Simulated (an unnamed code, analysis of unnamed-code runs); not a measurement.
**SiO2 (P3_221):H_O (0), local modes and isotope shifts**

Aim: the vibrational modes that H_O brings to SiO2 (P3_221) at charge 0. Model: a cell of 72 host atoms with 1 O taken out and 1 H put in, relaxed beforehand.

Program: the unnamed code. Level of theory: plane-wave PAW DFT, PBE; finite-displacement force constants among the atoms nearest to a defect, the others at rest; PAW set soft_1. Results are calculated unless marked as measured.

**1. Starting point**

The cell holds 72 atoms: 24 Si, 47 O and 1 H. Its edges and angles: a = 10.042 Å, b = 10.042 Å, c = 11.019 Å, α = 90.0°, β = 90.0°, γ = 120.0°. It derives from SiO2 (space group P3_221). Nearest the centre at fractional (0.293, 0.421, 0.436): H5 at 0.29 Å, Si11 at 1.77 Å, Si21 at 1.81 Å, O7 at 2.63 Å, O4 at 2.75 Å, O17 at 2.81 Å, O15 at 2.82 Å, O27 at 2.83 Å.

The cell's shortest repeat is 10.0 Å.

**2. Vibrational modes, charge 0, moment 1**

Displacing only the atoms next to the defect is far cheaper than the whole cell and serves for modes that stay there; each atom costs up to six self-consistent solves.

The 6 atoms nearest to the defect's light atom are displaced in turn, the others stay at rest.

Input file phon.q0_M1/input.yaml:

```yaml
crystal:
  lattice:
    - [10.04163817, 0.0, 0.0]
    - [-5.02081909, 8.69631375, 0.0]
    - [0.0, 0.0, 11.01854852]
  atoms:
    - { symbol: Si, position: [0.00159610492, 0.24030145678, 0.16592942772] }
    - { symbol: Si, position: [0.26547915296, 0.26716336106, -0.00018225134] }
    - { symbol: Si, position: [0.23721705976, 0.00340488419, 0.33340793198] }
    - { symbol: O, position: [0.07501801411, 0.3786095783, 0.2657430638] }
    - { symbol: H, position: [0.29183571611, 0.40269332125, 0.45694233042] }
    - { symbol: O, position: [0.1322865705, 0.21206130412, 0.10331958979] }
    - { symbol: O, position: [0.20265727541, 0.12957110658, 0.39690948141] }
    - { symbol: O, position: [0.42452942254, 0.2975471699, 0.06345181734] }
    - { symbol: O, position: [0.36915869138, 0.08114368947, 0.22918453446] }
    - { symbol: Si, position: [0.0016096791, 0.23436726685, 0.6687633465] }
    - { symbol: Si, position: [0.26328269887, 0.25174316019, 0.51004511812] }
[... 1 atom line left out ...]
    - { symbol: O, position: [0.07708352641, 0.36905690501, 0.77145770551] }
[... 1 atom line left out ...]
    - { symbol: O, position: [0.12985730326, 0.19590608943, 0.6145494723] }
[... 1 atom line left out ...]
    - { symbol: O, position: [0.42349644486, 0.27264816118, 0.56394043699] }
[... 3 atom lines left out ...]
    - { symbol: Si, position: [0.23561715096, 0.51611737932, 0.32530464129] }
[... 3 atom lines left out ...]
    - { symbol: O, position: [0.19902427968, 0.6453066822, 0.38487998651] }
[... 1 atom line left out ...]
    - { symbol: O, position: [0.3635298407, 0.58764782837, 0.21560321568] }
[... 1 atom line left out ...]
    - { symbol: Si, position: [0.26053228691, 0.76865971407, 0.49661698235] }
    - { symbol: Si, position: [0.23653786546, 0.50057799979, 0.83287214916] }
[... 2 atom lines left out ...]
    - { symbol: O, position: [0.128933494, 0.7113519391, 0.60146709304] }
[... 1 atom line left out ...]
    - { symbol: O, position: [0.41724840028, 0.78879940689, 0.55782309364] }
    - { symbol: O, position: [0.36616791898, 0.57726186057, 0.72650719599] }
    - { symbol: Si, position: [0.50034184264, 0.23911206495, 0.16635785897] }
[... 2 atom lines left out ...]
    - { symbol: O, position: [0.58065077569, 0.37027584724, 0.27086578451] }
[... 4 atom lines left out ...]
    - { symbol: O, position: [0.87719633484, 0.08093164428, 0.23180171] }
    - { symbol: Si, position: [0.50904684008, 0.2318313106, 0.67052994302] }
    - { symbol: Si, position: [0.76927359926, 0.26073120103, 0.50121260268] }
[... 1 atom line left out ...]
    - { symbol: O, position: [0.58480869982, 0.37364416398, 0.76679264681] }
[... 3 atom lines left out ...]
    - { symbol: O, position: [0.93174933163, 0.29144398562, 0.55939625772] }
[... 1 atom line left out ...]
    - { symbol: Si, position: [0.50190499805, 0.74620861663, 0.15953114084] }
[... 1 atom line left out ...]
    - { symbol: Si, position: [0.73975185836, 0.49717161251, 0.33509641329] }
    - { symbol: O, position: [0.58108018995, 0.87677110991, 0.26475691809] }
[... 2 atom lines left out ...]
    - { symbol: O, position: [0.70527325069, 0.62277524796, 0.39889539579] }
[... 2 atom lines left out ...]
    - { symbol: Si, position: [0.49547478531, 0.73616288906, 0.663312346] }
    - { symbol: Si, position: [0.758762981, 0.75858893482, 0.49949379522] }
[... 3 atom lines left out ...]
    - { symbol: O, position: [0.62297065256, 0.70357909301, 0.60060765762] }
[... 2 atom lines left out ...]
    - { symbol: O, position: [0.87888988005, 0.58387755568, 0.73411241183] }
  host:
    repeats: [2, 2, 2]
    atoms:
      - { symbol: Si, position: [0.0, 0.47647467, 0.33333333] }
      - { symbol: Si, position: [0.52352533, 0.52352533, 0.0] }
      # ... 7 more atoms of the perfect host
basis:
  ecutwfc: 420
  xc_grid: 2
hamiltonian:
  xc: pbe
  pseudopotentials: { kind: paw, paw: { folder: soft_1 } }
kpoints:
  mp_grid: { grid: [1, 1, 1] }
magnetization:
  spin_polarized: true
  initial_magnetization: 1
  spin_locking: { lock_magnetization: hard }
scf:
  occupations: { method: fermi_dirac, width: 0.01 }
  max_iter: 100
output: {}
checkpoint:
  read: "../q0_M1.relax_smeared.run"
  write: "../phon.q0_M1.run"
  compress: false
  write_wavefunctions: false
  write_every: 100000
phonons:
  supercell: [1, 1, 1]
  displaced_sites: [4, 6, 10, 14, 16, 20]
```

Run with:

```
$ dft run input.yaml --threads 4 --pin off --max-ram 7536MiB --backend cpu --events-out ev --progress --plain --runs-dir out
```

Numbers of over 12 decimals in the logs are rounded to 6 here.

Output:

```text
[... repeated set-up lines and file paths are left out, and long positions are rounded to six places ...]
Engine: dft, aarch64-unknown-linux-gnu
Pseudopotentials: kind: paw
Pseudopotential: Si, paw, valence charge 4, recommended cutoff 420 eV (normal), soft_1/Si.paw
Pseudopotential: O, paw, valence charge 6, recommended cutoff 420 eV (normal), soft_1/O.paw
Pseudopotential: H, paw, valence charge 1, recommended cutoff 420 eV (normal), soft_1/H.paw
Functional definition: PBE
  parameter kappa = 0.804
  parameter beta = 0.066725
  exchange = pbe_x(kappa = kappa, mu = beta*pi^2/3)
  correlation = pbe_c(beta = beta)
Crystal: 72 atoms, lattice volume = 962.197 Å³
Basis set: ecut = 420 eV, 18793 PW (Γ), exchange–correlation on 144×144×150 points (8 copies of the dense FFT grid, shifted against one another)
Bands: 262, of which v1, the nominal top of the filled ones, is band 190 counted from 1 (189 counted from 0)
Symmetry: 1 space group operations
k-points: 1
Non-local potential: Si, projectors of the file, l = 0: 2, l = 1: 2, l = 2: 1
Non-local potential: O, projectors of the file, l = 0: 2, l = 1: 2, l = 2: 1
Non-local potential: H, projectors of the file, l = 0: 2, l = 1: 1
PAW form: soft (Blöchl's): semilocal exchange-correlation on the pseudo side does not see the compensation charge
PAW one-centre angular grid: Si, 110 points (default); XC on 64 Gauss nodes
PAW one-centre angular grid: O, 110 points (default); XC on 64 Gauss nodes
PAW one-centre angular grid: H, 110 points (default); XC on 64 Gauss nodes
Initial density: read from a saved state, or passed on in memory by an earlier SCF of this step, an earlier step, the calling program or the single point that the run made first
Starting moments: Σ|m| = 1 μB on 72 of 72 sites; this step starts from the density that it was given
Initial wavefunctions: those read from a saved state, or passed on in memory by an earlier step or the calling program
Functional: x = pbe(κ = 0.804, μ = 0.219515), c = pbe(β = 0.066725)
iter 1 solved again at ethr=4.94e-12 eV; its pass at ethr=3.10e-3 eV (dr2=1.87e-8 eV) is discarded
SCF iter   1: F=—  HF=-42022.434313 eV  |F-HF|=—  |Δ(HF+E_count)|=         —  Δρ=6.85e-7 (↑6.46e-7 ↓6.85e-7)  dr2=1.87e-8  dr2_m=1.86e-10  M=1.000 μB ∫|m|=1.056 μB  β_m=0.30  ethr=4.94e-12  ⟨swp⟩=2.0  Hψ=1463  notcnv=0
preconditioner: auto → Resta (q_TF=auto, 2.336 Å⁻¹)  ε∞=3.0  [insulator: Δε(μ)=2.294 eV  Ē_g=16.513 eV  σ=0.010 eV  W_gap=1.00  n_scr=212 (ndim 8)  ℏωp=23.3 eV  f_vac=0.142  D(μ)=0.00/eV (n_scr^D=0)  ε∞_Penn≈3.0]
spin=Collinear: Resta preconditioning applied to the charge; magnetization (m = ρ↑ − ρ↓) channel mixes plain (no charge-response kernel on spin).
SCF iter   2: F=—  HF=-42022.434313 eV  |F-HF|=—  |Δ(HF+E_count)|=   4.79e-9  Δρ=5.18e-7 (↑4.89e-7 ↓5.18e-7)  dr2=1.14e-8  dr2_m=1.11e-10  M=1.000 μB ∫|m|=1.056 μB  β_m=0.65  ethr=4.93e-12  ⟨swp⟩=1.0  Hψ=524  notcnv=0
SCF iter   3: F=—  HF=-42022.434313 eV  |F-HF|=—  |Δ(HF+E_count)|=   9.81e-9  Δρ=1.69e-7 (↑1.68e-7 ↓1.69e-7)  dr2=9.48e-10  dr2_m=2.44e-12  M=1.000 μB ∫|m|=1.056 μB  β_m=0.59  ethr=3.00e-12  ⟨swp⟩=2.0  Hψ=789  notcnv=0
SCF iter   4: F=-42022.434313 eV  HF=-42022.434313 eV  |F-HF|=6.55e-11  |Δ(HF+E_count)|=  2.55e-10  Δρ=4.09e-8 (↑4.09e-8 ↓3.94e-8)  dr2=5.15e-11  dr2_m=1.06e-12  M=1.000 μB ∫|m|=1.056 μB  ethr=1.00e-12  ⟨swp⟩=4.0  Hψ=2119  notcnv=0
SCF 1 converged in 4 iterations: F = -42022.434313 eV  dr2 = 5.15e-11
[...]
SCF 2 converged in 9 iterations: F = -42022.434175 eV  dr2 = 1.79e-12
[...]
SCF 3 converged in 5 iterations: F = -42022.434212 eV  dr2 = 2.93e-12
[...]
SCF 4 converged in 8 iterations: F = -42022.434308 eV  dr2 = 5.18e-12
[...]
SCF 5 converged in 4 iterations: F = -42022.434268 eV  dr2 = 5.67e-12
[...]
SCF 13 converged in 5 iterations: F = -42022.434234 eV  dr2 = 2.66e-12
[...]
SCF 14 converged in 9 iterations: F = -42022.434207 eV  dr2 = 1.53e-12
[...]
SCF 33 converged in 5 iterations: F = -42022.434177 eV  dr2 = 2.61e-12
[...]
SCF 34 converged in 8 iterations: F = -42022.434291 eV  dr2 = 5.47e-12
[...]
SCF 35 converged in 4 iterations: F = -42022.434296 eV  dr2 = 5.00e-12
[...]
SCF 36 converged in 9 iterations: F = -42022.434251 eV  dr2 = 2.85e-12
[...]
SCF 37 converged in 5 iterations: F = -42022.434228 eV  dr2 = 2.78e-12
SCF converged after 4 iterations
Magnetization: 1.0000 μB (190.0000 up, 189.0000 down)
Absolute magnetization: 1.0581 μB (∫|ρ↑−ρ↓|, with the PAW one-centre terms)
Spin contamination: 0.0024 ħ² per cell (⟨S²⟩ above its minimum at these occupations)
Per-site moments (μB) at R_I (Å): [(0.00148386, 0.671387), (-5.362974628918127e-6, 0.671072), (0.000511364, 0.670716), [... 69 left out ...]
Free energy (F): -42022.434313 eV
Harris-Foulkes:  -42022.434313 eV  (|F-HF|=6.55e-11)
Internal energy: -42022.434313 eV  (E = F + TS)
E sigma→0 (E₀):  -42022.434313 eV
Fermi energy:    6.076406 (↑ 6.547736, ↓ 4.319848) eV
--- Per-component energies (eV) ---
  E_band       = -1820.446451
  E_kinetic    = 9145.365340
  E_local      = -24126.576265  (includes V_loc(G=0)·N_el)
  E_nonlocal   = 2982.043829
  E_hartree    = 8902.327239
  E_xc         = -4752.312742
  E_vxc        = -5483.308762  (∫ρ·V_xc dr)
  E_paw        = -19978.777120  (= ΣΔE_a)
  E_vpaw       = -2142.663266  (= ΣTr[D̂ρ^β])
  E_aug_tail   = 0.038233  (compensation charges beyond the density's cutoff)
  E_ewald      = -14194.542828
  E_smearing   = -0.000000  (= −TS)
  E_closure    = -0.000000  (closes the sum)
  Σ components = -42022.434313   (vs F -42022.434313, Δ=0.00e0)
--- Forces (eV/Å), atoms counted from 1 ---
  atom   1  Si    -0.00453256    -0.00202385    -0.00451641
  atom   2  Si    -0.00024495    -0.00133978    -0.00323116
  [... 1 atom left out ...]
  atom   4  O      0.00370019     0.00421302     0.00265751
  atom   5  H      0.00187930    -0.00477727     0.00163090
  [... 1 atom left out ...]
  atom   7  O     -0.00623283    -0.00090611     0.00015592
  [... 3 atoms left out ...]
  atom  11  Si     0.00374387     0.00143668    -0.00105706
  [... 3 atoms left out ...]
  atom  15  O     -0.00742786     0.00791843     0.00001851
  [... 1 atom left out ...]
  atom  17  O      0.00392341    -0.00091521     0.00461381
  [... 3 atoms left out ...]
  atom  21  Si    -0.00596546    -0.00363084     0.00360443
  [... 3 atoms left out ...]
  atom  25  O      0.00115403    -0.00080081    -0.00548340
  [... 1 atom left out ...]
  atom  27  O      0.00429381    -0.00455074     0.00484485
  [... 25 atoms left out ...]
  atom  53  O     -0.00167400    -0.00094775     0.00033723
  [... 19 atoms left out ...]
  max |Σ_I F_I| component: 2.72e-6 eV/Å
--- Band table (eV) ---
  k-point 0 ↑: bands = ["-17.2978", "-16.8835", "-16.8807", "-16.8681", [... 254 left out ...] "13.4485", "13.4700", "13.4959", "13.5337"]
  k-point 0 ↓: bands = ["-17.2938", "-16.8816", "-16.8790", "-16.8639", [... 254 left out ...] "13.4686", "13.4827", "13.5232", "13.5476"]
--- Phonons: 36 displaced members + reference (amplitude 0.0025 Å, Σ member SCF iterations 238) ---
  symmetry images taken by strict's conditions (phonons.symmetry_images: auto; settled by no image being taken that strict refuses)
  force constants formed among 6 of 72 sites (H 4, O 6, Si 10, O 14, O 16, Si 20); the other 66 at rest. The modes move the named sites alone.
  the frequencies, the zero-point energy and the sums are of the block with the acoustic sum rule laid on its rows. Row sums over every site: 2.9e-4 eV/Å² at the most
  transpose residual: 3.6e-4 eV/Å²
  largest component of a force at the reference: 7.9e-3 eV/Å on a named site, 5.7e-3 eV/Å on a site at rest
  frequencies among the named sites at Γ of the cell (cm⁻¹): 186.76 210.12 220.17 268.34 328.41 374.09 405.95 450.63 524.52 567.38 588.82 602.42 776.87 877.99 1008.69 1012.86 1048.29 1772.29
  unstable modes among the named sites: 0
  frequencies as built, with no sum rule (cm⁻¹): 186.75 210.11 220.17 268.33 328.41 374.09 405.95 450.63 524.50 567.38 588.82 602.42 776.83 877.94 1008.69 1012.86 1048.29 1772.30
  zero-point energy: 0.695836 eV/cell   skipped modes (ω ≤ 0): 0
  not written: the harmonic force-constant file, the file of eigenvectors (these modes' are written with the force constants), the density of states and the dispersion, which are of every site
```

Elapsed: 6.1 min, on 4 threads of Arm Neoverse V1, shared host; peak memory 1.7 GiB.

In the SCF lines HF is the Harris–Foulkes energy and dr2 the Hartree energy of the density residual, in eV; the loop may stop once dr2 is under the threshold and the program's other checks hold. Hψ counts applications of the Hamiltonian.

Frequencies (cm⁻¹): 187, 210, 220, 268, 328, 374, 406, 451, 525, 567, 589, 602, 777, 878, 1009, 1013, 1048, 1772.

The highest modes, neighbours within 0.3 cm⁻¹ together, with the atoms that hold the largest share of the mass-weighted motion:

```tsv
mode (cm⁻¹)	modes	mostly on	share
1772	1	H5	0.95
1048	1	O17	0.83
1013	1	O7	0.81
1009	1	O15	0.79
878	1	H5	0.89
777	1	H5	0.76
602	1	Si21	0.99
589	1	Si21	0.99
567	1	2 O atoms	0.58
525	1	O7	0.51
451	1	2 Si atoms	0.75
406	1	Si21	0.61
```

Displacements in the mode at 1772 cm⁻¹, the longest set to 1:

```tsv
atom	x	y	z
H5	0.21	-0.94	0.25
Si11	-0.01	0.04	-0.01
```

The same force constants with one atom's mass changed (harmonic; one of equivalent atoms and modes; a selection: the three modes with most weight on each atom were tried, and rows pass where the shift fits the atom's share). 0.113 u is the muon, whose zero-point motion makes the harmonic value poor.

```tsv
atom	mass (u)	new mass (u)	mode (cm⁻¹)	with the new mass (cm⁻¹)	old over new
H5	1.008	0.113	1772	5184	0.342
H5	1.008	2.014	1772	1285	1.380
H5	1.008	2.014	878	662	1.327
H5	1.008	2.014	777	639	1.215
H5	1.008	3.016	1772	1090	1.627
Si21	28.085	29.974	602	583	1.033
Si21	28.085	29.974	589	570	1.033
Si11	28.085	29.974	567	561	1.012
Si11	28.085	29.974	451	445	1.013
Si21	28.085	29.974	406	398	1.021
Si11	28.085	29.974	187	184	1.014
```

**3. Outcome**

| Property | Result |
| --- | --- |
| atoms displaced | 6 |
| highest modes | 1772, 1048, 1013, 1009 cm⁻¹ |
| highest mode lies on | H5, share 0.95 |

What this shows: The highest mode among the displaced atoms lies at 1772 cm⁻¹, with a share of 0.95 on H5. More than 3 % above the host's highest zone-centre mode (1201 cm⁻¹, from a linear-response run of the host's unit cell, which may be at another functional or a lower cutoff, so it is good to some per cent) lie 1772 cm⁻¹ (H5). A mode above the host's spectrum can't spread into the crystal, and holding atoms can only lower the highest mode, so that one is local unless the host has higher modes off the zone centre. In the relaxed cell the nearest neighbours of H5 are Si11 at 1.51 Å, Si21 at 2.09 Å and O7 at 2.51 Å. Whether the electrons beyond those of H⁺ bind to the hydrogen or fill the cell's lowest conduction state wasn't tested here; in the second case these are the modes of H⁺ beside free electrons. Deuterium moves the 1772 cm⁻¹ mode to 1285 cm⁻¹, a ratio of 1.380 against √2 = 1.414 for a hydrogen on a fixed wall. These values are harmonic: anharmonicity lowers a free stretch of hydrogen by some per cent, and for hydrogen in a short hydrogen bond or a bridge it is much larger. Limits: harmonic modes at zero temperature, the far atoms held, one cell of 72 atoms sampled at the zone centre, and PBE's own bond lengths, which move frequencies by a few per cent.

[Logs are printed without paths, hosts, clocks, repeated set-up lines and the standing remarks that a program may print on its own settings, such as how far it seeks lower states.]

[Hosts, paths, dates, database ids (printed as entryN), source tags and the programs' standing remarks are cut or masked in the printed files.]

[For some hosts the program warned that the k-mesh of the response run may be too coarse for force constants and the static dielectric constant; such warnings are not shown here.]
